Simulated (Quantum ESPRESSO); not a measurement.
# Bands by layer and vacuum level of the (100) face of rock-salt MgO (16-atom slab), part 3 of 6

Aim: the bands that angle-resolved photoemission would see on the (100) face of rock-salt MgO (16-atom slab), and the vacuum level.

Quantum ESPRESSO 7.5; DFT, PBEsol, plane waves, ultrasoft GBRV pseudopotentials, scalar-relativistic.

So far, gap on the k-mesh (eV): step 2 (relaxation) 3.75.

## 5. Projected DOS and spectra

projwfc.x splits the states by atom and shell, which the spectra need, since each shell has its own cross section.

File projwfc.in:

```
&projwfc
  prefix = 'pes'
  outdir = './tmp'
  filpdos = 'pes'
  ngauss = 0
  degauss = 0.00882
  DeltaE = 0.05
  Emin = -27.38
  Emax = 14.62
/
```

Run with:

```bash
OMP_NUM_THREADS=1 mpirun -n 4 projwfc.x -in projwfc.in > projwfc.out
```

The log of the run:

```text
[banner, memory and clock lines left out]
Program PROJWFC v.7.5 starts

          URL

     ./tmp/pes.save/

     IMPORTANT: XC functional enforced from input :
     Exchange-correlation= PBESOL
                           (   1   4  10   8   0   0   0)
     Any further DFT definition will be discarded
     Please, verify this is what you really want

     Check: negative core charge=   -0.000002

     negative rho (up, down):  3.055E-04 0.000E+00

     Gaussian broadening (read from input): ngauss,degauss=   0    0.008820

     Calling projwave ....
     one sub-group per band group will be used

     linear algebra parallelized on   4 procs

  Problem Sizes
  natomwfc =           72
  nx       =           36
  nbnd     =           77
  nkstot   =           28
  npwx     =         2032
  nkb      =          256

     Atomic states used for projection
     (read from pseudopotential files):

     state #   1: atom   1 (Mg ), wfc  1 (l=0 m= 1)
     state #   2: atom   1 (Mg ), wfc  2 (l=1 m= 1)
     state #   3: atom   1 (Mg ), wfc  2 (l=1 m= 2)
     state #   4: atom   1 (Mg ), wfc  2 (l=1 m= 3)
     state #   5: atom   1 (Mg ), wfc  3 (l=0 m= 1)
     state #   6: atom   2 (O  ), wfc  1 (l=0 m= 1)
     state #   7: atom   2 (O  ), wfc  2 (l=1 m= 1)
     state #   8: atom   2 (O  ), wfc  2 (l=1 m= 2)
     state #   9: atom   2 (O  ), wfc  2 (l=1 m= 3)
     state #  10: atom   3 (Mg ), wfc  1 (l=0 m= 1)
     state #  11: atom   3 (Mg ), wfc  2 (l=1 m= 1)
     state #  12: atom   3 (Mg ), wfc  2 (l=1 m= 2)
     state #  13: atom   3 (Mg ), wfc  2 (l=1 m= 3)
     state #  14: atom   3 (Mg ), wfc  3 (l=0 m= 1)
     state #  15: atom   4 (O  ), wfc  1 (l=0 m= 1)
     state #  16: atom   4 (O  ), wfc  2 (l=1 m= 1)
     state #  17: atom   4 (O  ), wfc  2 (l=1 m= 2)
     state #  18: atom   4 (O  ), wfc  2 (l=1 m= 3)
     state #  19: atom   5 (Mg ), wfc  1 (l=0 m= 1)
     state #  20: atom   5 (Mg ), wfc  2 (l=1 m= 1)
     state #  21: atom   5 (Mg ), wfc  2 (l=1 m= 2)
     state #  22: atom   5 (Mg ), wfc  2 (l=1 m= 3)
     state #  23: atom   5 (Mg ), wfc  3 (l=0 m= 1)
     state #  24: atom   6 (O  ), wfc  1 (l=0 m= 1)
     state #  25: atom   6 (O  ), wfc  2 (l=1 m= 1)
     state #  26: atom   6 (O  ), wfc  2 (l=1 m= 2)
     state #  27: atom   6 (O  ), wfc  2 (l=1 m= 3)
     state #  28: atom   7 (Mg ), wfc  1 (l=0 m= 1)
[...]
state #  33: atom   8 (O  ), wfc  1 (l=0 m= 1)
     state #  34: atom   8 (O  ), wfc  2 (l=1 m= 1)
     state #  35: atom   8 (O  ), wfc  2 (l=1 m= 2)
     state #  36: atom   8 (O  ), wfc  2 (l=1 m= 3)
[...]
state #  57: atom  13 (Mg ), wfc  2 (l=1 m= 2)
     state #  58: atom  13 (Mg ), wfc  2 (l=1 m= 3)
     state #  59: atom  13 (Mg ), wfc  3 (l=0 m= 1)
     state #  60: atom  14 (O  ), wfc  1 (l=0 m= 1)
     state #  61: atom  14 (O  ), wfc  2 (l=1 m= 1)
     state #  62: atom  14 (O  ), wfc  2 (l=1 m= 2)
     state #  63: atom  14 (O  ), wfc  2 (l=1 m= 3)
     state #  64: atom  15 (Mg ), wfc  1 (l=0 m= 1)
     state #  65: atom  15 (Mg ), wfc  2 (l=1 m= 1)
     state #  66: atom  15 (Mg ), wfc  2 (l=1 m= 2)
     state #  67: atom  15 (Mg ), wfc  2 (l=1 m= 3)
     state #  68: atom  15 (Mg ), wfc  3 (l=0 m= 1)
     state #  69: atom  16 (O  ), wfc  1 (l=0 m= 1)
     state #  70: atom  16 (O  ), wfc  2 (l=1 m= 1)
     state #  71: atom  16 (O  ), wfc  2 (l=1 m= 2)
     state #  72: atom  16 (O  ), wfc  2 (l=1 m= 3)

 k =   0.0000000000  0.0000000000  0.0000000000
==== e(   1) =   -70.44883 eV ====
     psi = 0.496*[#   1]+0.496*[#  64]+0.002*[#  14]+0.002*[#  59]+0.002*[#   5]
          +0.002*[#  68]
    |psi|^2 = 1.000
==== e(   2) =   -70.44883 eV ====
     psi = 0.496*[#   1]+0.496*[#  64]+0.002*[#  14]+0.002*[#  59]+0.002*[#   5]
          +0.002*[#  68]
    |psi|^2 = 1.000
==== e(   3) =   -70.07600 eV ====
     psi = 0.371*[#  28]+0.371*[#  37]+0.113*[#  19]+0.113*[#  46]+0.008*[#  32]
          +0.008*[#  41]+0.004*[#  10]+0.004*[#  55]+0.003*[#  23]+0.003*[#  50]

    |psi|^2 = 1.000
==== e(   4) =   -70.07281 eV ====
     psi = 0.324*[#  19]+0.324*[#  46]+0.150*[#  28]+0.150*[#  37]+0.019*[#  10]
          +0.019*[#  55]+0.004*[#  23]+0.004*[#  50]+0.002*[#  14]+0.002*[#  59]
          +0.001*[#  32]+0.001*[#  41]
    |psi|^2 = 1.000
==== e(   5) =   -70.06935 eV ====
     psi = 0.337*[#  19]+0.337*[#  46]+0.118*[#  28]+0.118*[#  37]+0.040*[#  10]
          +0.040*[#  55]+0.002*[#  14]+0.002*[#  59]
    |psi|^2 = 1.000
==== e(   6) =   -70.06666 eV ====
     psi = 0.341*[#  28]+0.341*[#  37]+0.123*[#  19]+0.123*[#  46]+0.032*[#  10]
          +0.032*[#  55]+0.001*[#  14]+0.001*[#  59]
    |psi|^2 = 1.000
==== e(   7) =   -70.06004 eV ====
     psi = 0.450*[#  10]+0.450*[#  55]+0.044*[#  19]+0.044*[#  46]+0.002*[#  28]
          +0.002*[#  37]+0.002*[#   5]+0.002*[#  68]+0.001*[#  23]+0.001*[#  50]

    |psi|^2 = 1.000
==== e(   8) =   -70.06000 eV ====
     psi = 0.443*[#  10]+0.443*[#  55]+0.047*[#  19]+0.047*[#  46]+0.006*[#  28]
          +0.006*[#  37]+0.002*[#   5]+0.002*[#  68]+0.001*[#  23]+0.001*[#  50]

    |psi|^2 = 1.000
==== e(   9) =   -37.48558 eV ====
     psi = 0.498*[#   2]+0.498*[#  65]
    |psi|^2 = 1.000
==== e(  10) =   -37.48558 eV ====
     psi = 0.498*[#   2]+0.498*[#  65]
    |psi|^2 = 1.000
==== e(  11) =   -37.36979 eV ====
     psi = 0.249*[#   3]+0.249*[#   4]+0.249*[#  66]+0.249*[#  67]
    |psi|^2 = 1.000
==== e(  12) =   -37.36979 eV ====
     psi = 0.249*[#   3]+0.249*[#   4]+0.249*[#  66]+0.249*[#  67]
    |psi|^2 = 1.000
==== e(  13) =   -37.36978 eV ====
     psi = 0.249*[#   3]+0.249*[#   4]+0.249*[#  66]+0.249*[#  67]
    |psi|^2 = 1.000
==== e(  14) =   -37.36978 eV ====
     psi = 0.249*[#   3]+0.249*[#   4]+0.249*[#  66]+0.249*[#  67]
    |psi|^2 = 1.000
==== e(  15) =   -37.08652 eV ====
     psi = 0.314*[#  29]+0.314*[#  38]+0.160*[#  20]+0.160*[#  47]+0.023*[#  11]
          +0.023*[#  56]+0.001*[#  34]+0.001*[#  43]
    |psi|^2 = 1.000
==== e(  16) =   -37.07383 eV ====
     psi = 0.323*[#  20]+0.323*[#  47]+0.090*[#  11]+0.090*[#  56]+0.083*[#  29]
          +0.083*[#  38]
    |psi|^2 = 1.000
[...]
psi = 0.188*[#  11]+0.188*[#  56]+0.157*[#  29]+0.157*[#  38]+0.153*[#  20]
          +0.153*[#  47]
[...]
psi = 0.167*[#  30]+0.167*[#  31]+0.167*[#  39]+0.167*[#  40]+0.073*[#  21]
          +0.073*[#  22]+0.073*[#  48]+0.073*[#  49]+0.009*[#  12]+0.009*[#  13]
          +0.009*[#  57]+0.009*[#  58]
[...]
psi = 0.167*[#  30]+0.167*[#  31]+0.167*[#  39]+0.167*[#  40]+0.073*[#  21]
          +0.073*[#  22]+0.073*[#  48]+0.073*[#  49]+0.009*[#  12]+0.009*[#  13]
          +0.009*[#  57]+0.009*[#  58]
[...]
psi = 0.250*[#   3]+0.250*[#   4]+0.250*[#  66]+0.250*[#  67]
[...]
psi = 0.250*[#   3]+0.250*[#   4]+0.250*[#  66]+0.250*[#  67]
[...]
+0.002*[#  12]+0.002*[#  13]+0.002*[#  57]+0.002*[#  58]
[...]
+0.012*[#  30]+0.012*[#  31]+0.012*[#  39]+0.012*[#  40]
[...]
+0.014*[#  56]+0.006*[#  20]+0.006*[#  47]
[...]
+0.001*[#  13]+0.001*[#  57]+0.001*[#  58]
[...]
+0.023*[#  57]+0.023*[#  58]+0.001*[#  29]+0.001*[#  38]
[...]
+0.013*[#  31]+0.013*[#  39]+0.013*[#  40]
[...]
+0.008*[#  31]+0.008*[#  39]+0.008*[#  40]
[...]
+0.026*[#  58]+0.005*[#  29]+0.005*[#  38]
[...]
+0.003*[#  31]+0.003*[#  39]+0.003*[#  40]
[...]
+0.003*[#  50]+0.001*[#  10]+0.001*[#  55]
[...]
+0.006*[#  33]+0.006*[#  42]+0.002*[#  23]+0.002*[#  50]
[...]
+0.004*[#  44]+0.004*[#  45]+0.004*[#   6]+0.004*[#  69]
[...]
+0.002*[#  35]+0.002*[#  36]+0.002*[#  44]+0.002*[#  45]
[...]
+0.001*[#   6]+0.001*[#  69]+0.001*[#  19]+0.001*[#  46]
[...]
+0.001*[#   8]+0.001*[#   9]+0.001*[#  71]+0.001*[#  72]
[...]
+0.005*[#  15]+0.005*[#  60]+0.003*[#   7]+0.003*[#  70]
[...]
psi = 0.007*[#  32]+0.007*[#  41]+0.003*[#  23]+0.003*[#  50]
[...]
k =   0.0000000000  0.1666666667  0.0000000000
[...]
psi = 0.496*[#   1]+0.496*[#  64]+0.002*[#  14]+0.002*[#  59]
[...]
psi = 0.496*[#   1]+0.496*[#  64]+0.002*[#  14]+0.002*[#  59]
[...]
psi = 0.498*[#   2]+0.498*[#  65]
[...]
psi = 0.498*[#   2]+0.498*[#  65]
[...]
psi = 0.249*[#   3]+0.249*[#   4]+0.249*[#  66]+0.249*[#  67]
[...]
psi = 0.249*[#   3]+0.249*[#   4]+0.249*[#  66]+0.249*[#  67]
[...]
psi = 0.250*[#   3]+0.250*[#   4]+0.250*[#  66]+0.250*[#  67]
[...]
psi = 0.250*[#   3]+0.250*[#   4]+0.250*[#  66]+0.250*[#  67]
[...]
+0.007*[#  12]+0.007*[#  13]+0.007*[#  57]+0.007*[#  58]
[...]
+0.013*[#  12]+0.013*[#  13]+0.013*[#  57]+0.013*[#  58]
[...]
k =   0.0000000000  0.2500000000  0.0000000000
[...]
psi = 0.497*[#   1]+0.497*[#  64]+0.001*[#  14]+0.001*[#  59]
[...]
psi = 0.498*[#   2]+0.498*[#  65]
[...]
psi = 0.498*[#   2]+0.498*[#  65]
[...]
+0.023*[#  39]+0.023*[#  40]+0.006*[#  20]+0.006*[#  47]
[...]
+0.001*[#  21]+0.001*[#  22]+0.001*[#  48]+0.001*[#  49]
[...]
+0.003*[#  23]+0.003*[#  50]+0.001*[#  15]+0.001*[#  60]
[...]
+0.002*[#   6]+0.002*[#  69]+0.002*[#  23]+0.002*[#  50]
[...]
psi = 0.140*[#   7]+0.140*[#  70]+0.060*[#  17
[... cut ...]
  61]+0.006*[#   8]+0.006*[#   9]
[...]
+0.001*[#  16]+0.001*[#  61]+0.002*[#  64]+0.002*[#  69]
[...]
+0.001*[#  16]+0.001*[#  61]+0.002*[#  64]+0.002*[#  69]
[...]
+0.001*[#  50]+0.001*[#  70]
[...]
+0.001*[#  71]+0.001*[#  72]
[...]
+0.001*[#  25]+0.001*[#  52]
[...]
+0.001*[#  44]+0.001*[#  45]
[...]
k =   0.3333333333  0.5000000000  0.0000000000
[...]
psi = 0.495*[#  10]+0.495*[#  55]+0.003*[#  14]+0.003*[#  59]
[...]
psi = 0.495*[#  10]+0.495*[#  55]+0.003*[#  14]+0.003*[#  59]
[...]
psi = 0.499*[#   2]+0.499*[#  65]
[...]
psi = 0.499*[#   2]+0.499*[#  65]
[...]
psi = 0.249*[#   3]+0.249*[#   4]+0.249*[#  66]+0.249*[#  67]
[...]
psi = 0.249*[#   3]+0.249*[#   4]+0.249*[#  66]+0.249*[#  67]
[...]
psi = 0.249*[#   3]+0.249*[#   4]+0.249*[#  66]+0.249*[#  67]
[...]
psi = 0.249*[#   3]+0.249*[#   4]+0.249*[#  66]+0.249*[#  67]
[...]
+0.013*[#  56]+0.003*[#  20]+0.003*[#  47]
[...]
+0.013*[#  56]+0.003*[#  20]+0.003*[#  47]
[...]
+0.006*[#  38]+0.003*[#  11]+0.003*[#  56]
[...]
+0.006*[#  38]+0.003*[#  11]+0.003*[#  56]
[...]
+0.009*[#  40]
[...]
+0.009*[#  40]
[...]
+0.008*[#  47]
[...]
+0.008*[#  47]
[...]
+0.005*[#  31]+0.005*[#  39]+0.005*[#  40]
[...]
+0.005*[#  31]+0.005*[#  39]+0.005*[#  40]
[...]
+0.005*[#  49]+0.005*[#  11]+0.005*[#  56]
[...]
+0.005*[#  49]+0.005*[#  11]+0.005*[#  56]
[...]
+0.003*[#  40]
[...]
+0.003*[#  40]
[...]
+0.002*[#  32]+0.002*[#  41]
[...]
+0.002*[#  32]+0.002*[#  41]
[...]
psi = 0.487*[#   6]+0.487*[#  69]+0.007*[#  14]+0.007*[#  59]
[...]
psi = 0.487*[#   6]+0.487*[#  69]+0.007*[#  14]+0.007*[#  59]
[...]
|psi|^2 = 0.962
==== e(  43) =    -1.91103 eV ====
     psi = 0.099*[#  26]+0.099*[#  27]+0.099*[#  53]+0.099*[#  54]+0.081*[#  17]
[...]
+0.001*[#  24]+0.001*[#  51]+0.001*[#  15]+0.001*[#  60]
    |psi|^2 = 0.966
==== e(  44) =    -1.91102 eV ====
     psi = 0.099*[#  26]+0.099*[#  27]+0.099*[#  53]+0.099*[#  54]+0.081*[#  17]
[...]
+0.001*[#  24]+0.001*[#  51]+0.001*[#  15]+0.001*[#  60]
    |psi|^2 = 0.966
==== e(  45) =    -1.81512 eV ====
     psi = 0.083*[#  17]+0.083*[#  18]+0.083*[#  62]+0.083*[#  63]+0.071*[#  35]
[...]
+0.001*[#   6]+0.001*[#  69]
    |psi|^2 = 0.973
==== e(  46) =    -1.81511 eV ====
     psi = 0.083*[#  17]+0.083*[#  18]+0.083*[#  62]+0.083*[#  63]+0.071*[#  35]
[...]
+0.001*[#   6]+0.001*[#  69]
    |psi|^2 = 0.973
==== e(  47) =    -1.41691 eV ====
     psi = 0.136*[#   8]+0.136*[#   9]+0.136*[#  71]+0.136*[#  72]+0.046*[#  16]
[...]
+0.001*[#  60]
    |psi|^2 = 0.966
==== e(  48) =    -1.41691 eV ====
     psi = 0.136*[#   8]+0.136*[#   9]+0.136*[#  71]+0.136*[#  72]+0.046*[#  16]
[...]
+0.001*[#  60]
    |psi|^2 = 0.966
==== e(  49) =    -0.54734 eV ====
     psi = 0.097*[#  35]+0.097*[#  36]+0.097*[#  44]+0.097*[#  45]+0.074*[#  26]
[...]
+0.023*[#  17]+0.023*[#  18]+0.023*[#  62]+0.023*[#  63]+0.022*[#   8]
          +0.022*[#   9]+0.022*[#  71]+0.022*[#  72]+0.007*[#  25]+0.007*[#  52]
          +0.003*[#   5]+0.003*[#  68]+0.002*[#  34]+0.002*[#  43]+0.002*[#  23]
          +0.002*[#  50]+0.001*[#   7]+0.001*[#  14]+0.001*[#  59]+0.001*[#  70]

    |psi|^2 = 0.949
==== e(  50) =    -0.54734 eV ====
     psi = 0.097*[#  35]+0.097*[#  36]+0.097*[#  44]+0.097*[#  45]+0.074*[#  26]
          +0.074*[#  27]+0.074*[#  53]+0.074*[#  54]+0.025*[#  16]+0.025*[#  61]
          +0.023*[#  17]+0.023*[#  18]+0.023*[#  62]+0.023*[#  63]+0.022*[#   8]
          +0.022*[#   9]+0.022*[#  71]+0.022*[#  72]+0.007*[#  25]+0.007*[#  52]
          +0.003*[#   5]+0.003*[#  68]+0.002*[#  34]+0.002*[#  43]+0.002*[#  23]
```

Elapsed: 3 s, on 4 MPI ranks of Arm Neoverse V1, shared host; 12 s of CPU time.

Numbers from this step:

```
zero of energy                                 : valence-band maximum
gap from the DOS mesh                          : 3.753 eV
share of occupied states in no projected shell : 0.0197 of the occupied states in the window
```

The DOS has structure finer than the step of the table below, so its rows give means over 1 eV, whole bins alone (the curve runs from -18.8 to 8.98 eV). Peaks (eV: height): total -15.6: 19.4, -3.7: 15.3, -0.5: 20.9, 8.1: 6.01; O 2p -3.7: 12.8, -0.5: 20.4; Mg 3s -16.0: 1.16, -3.7: 1.94, 7.8: 1.84, 8.2: 1.91; Mg 3p* 6.6: 1.90, 7.3: 1.99, 8.1: 3.70, 8.7: 3.76; O 2s -15.6: 18.6.

* holds the states left over by the projection beside any projected weight of its own. DOS against E, zero at the valence-band maximum; means over each step; values in states/eV/cell:

```
E (eV)   total     O 2p   Mg 3s   Mg 3p*     O 2s
   -18       0        0       0        0        0
   -17    1.21  0.00248   0.387  0.00254    0.813
   -16    10.8   0.0260   0.967   0.0251     9.72
   -15    4.00  0.00705   0.140  0.00604     3.83
   -14       0        0       0        0        0
   -13       0        0       0        0        0
   -12       0        0       0        0        0
   -11       0        0       0        0        0
   -10       0        0       0        0        0
    -9       0        0       0        0        0
    -8       0        0       0        0        0
    -7       0        0       0        0        0
    -6       0        0       0        0        0
    -5   0.139    0.104  0.0337   7.0e-4   7.0e-4
    -4    7.72     6.29    1.13    0.186    0.110
    -3    7.42     6.18   0.823    0.222    0.189
    -2    8.54     7.82   0.310    0.330   0.0826
    -1    18.5     17.8   0.150    0.491   0.0395
     0    5.72     5.60  0.0141   0.0978  0.00584
     1       0        0       0        0        0
     2       0        0       0        0        0
     3  1.7e-4        0  8.2e-5   4.8e-5   3.2e-5
     4   0.445   0.0363   0.190    0.163   0.0554
     5    1.03   0.0786   0.346    0.523   0.0788
     6    1.94    0.132   0.554     1.12    0.134
     7    3.00    0.237   0.895     1.66    0.202
     8    4.85    0.389    1.52     2.67    0.266
```

Sums over each group's atoms; a table of it gives point samples, which can step over narrow peaks. The DOS of the group by E, zero at the valence-band maximum; 7 of 15 lines; values in states/eV:

```
E (eV)  other layers: O 2p  middle: O 2p  layer 2: O 2p  layer 3: O 2p  layer 1: O 2p  other layers: Mg 3s  middle: Mg 3s
   -18                   0             0              0              0              0                    0              0
   -16              0.0107       0.00875        0.00399        0.00395        0.00274                0.416          0.306
   -14                   0             0              0              0              0                    0              0
   -12                   0             0              0              0              0                    0              0
   -10                   0             0              0              0              0                    0              0
    -8                   0             0              0              0              0                    0              0
    -6                   0             0              0              0              0                    0              0
    -4                1.77          1.72          0.707          0.929          0.133                0.359          0.284
    -2                2.71          1.83          0.664          0.979           1.06                0.133         0.0513
     0                1.04         0.460          0.275          0.241          0.528              0.00109         1.3e-4
     2                   0             0              0              0              0                    0              0
     4              0.0221       0.00128        0.00865        0.00150         0.0119                0.132        0.00140
     6              0.0608        0.0200         0.0104        0.00815         0.0423                0.256         0.0830
     8               0.141        0.0923         0.0458         0.0474         0.0482                0.564          0.333
```

Simulated valence spectra by photon energy, shown to 13 eV, since a deeper line would dwarf them at some energies; the 100 % can be that line's tail at the edge; this run's widths, added to any smearing of the DOS itself: Gaussian 0.15 eV, Lorentzian 0.05 eV. Table of intensity by binding energy, zero at the valence-band maximum; values in % of the maximum within 13 eV:

```
binding energy (eV)  21.2 eV   60 eV  1486.7 eV  8047.8 eV  9251.7 eV
                 -1    0.413   0.395      0.473      0.245      0.233
                  0     16.1    16.2       15.6       4.93       4.42
                  1     92.3    80.7       96.1       36.1       33.2
                  2     38.3    35.6       48.6       31.5       30.6
                  3     27.0    26.5       49.0       49.3       49.3
                  4     27.3    21.8       48.0       50.4       50.6
                  5    0.413   0.354      0.764      0.801      0.803
                  6    0.145   0.131      0.313      0.338      0.338
                  7   0.0816  0.0763      0.234      0.277      0.278
                  8   0.0536  0.0525      0.223      0.288      0.289
                  9   0.0382  0.0402      0.248      0.342      0.344
                 10   0.0288  0.0340      0.308      0.445      0.448
                 11   0.0225  0.0322      0.427      0.635      0.639
                 12        -  0.0358      0.669       1.01       1.02
```

Maxima picked by a test of local sharpness, so broad peaks and shoulders can be missing; peaks within 0.45 eV of a curve's cut are left out. Valence peaks, by row:

```
photon energy (eV)  binding energy (eV)  height (% of the maximum within 13 eV)  main shell  its share (%)
              21.2                3.699                                   58.03        O 2p          99.26
              21.2                2.499                                   28.13        O 2p          99.64
              21.2               0.8989                                   94.06        O 2p          99.94
              21.2               0.5489                                     100        O 2p          99.95
                60                15.65                                   30.64        O 2s          98.75
                60                 15.4                                    27.7        O 2s          98.94
                60                3.649                                   47.94        O 2p          97.93
                60                3.349                                   45.85        O 2p          97.66
                60                2.499                                    25.6        O 2p          98.49
                60               0.8989                                   82.27        O 2p          99.75
                60               0.5489                                     100        O 2p          99.82
              1487                 15.7                                    1254        O 2s           99.1
              1487                3.649                                     100        O 2p          57.13
              1487                3.349                                   86.36        O 2p          53.21
              1487                2.499                                   40.84        O 2p          66.79
              1487               0.9489                                   96.89        O 2p          94.84
              1487               0.5489                                   98.52        O 2p          96.22
              8048                 15.7                                    1947        O 2s          98.74
              8048                3.649                                     100       Mg 3s          56.29
              8048                3.349                                   89.31       Mg 3s          51.72
              8048                1.899                                   33.55        O 2p          36.63
              8048                1.299                                   37.63        O 2p          64.32
              8048               0.5489                                   33.63        O 2p          82.03
              9252                 15.7                                    1962        O 2s          98.71
              9252                3.649                                     100       Mg 3s          58.09
              9252                3.349                                   89.39       Mg 3s          53.31
              9252                1.899                                   32.52       Mg 3s          35.42
              9252                1.349                                    35.1        O 2p           58.5
              9252               0.5489                                   30.48        O 2p          79.89
```

[end of part 3 of 6]

[Logs are printed without paths, hosts, clocks, repeated set-up lines and the standing remarks that a program may print on its own settings, such as how far it seeks lower states.]

[Hosts, paths, dates, database ids (printed as entryN), source tags and the programs' standing remarks are cut or masked in the printed files.]

[Maps of the electrostatic potential energy from the unnamed code leave out the sawtooth potential of an applied field or a dipole correction, so their vacuum need not be flat; work functions include it.]
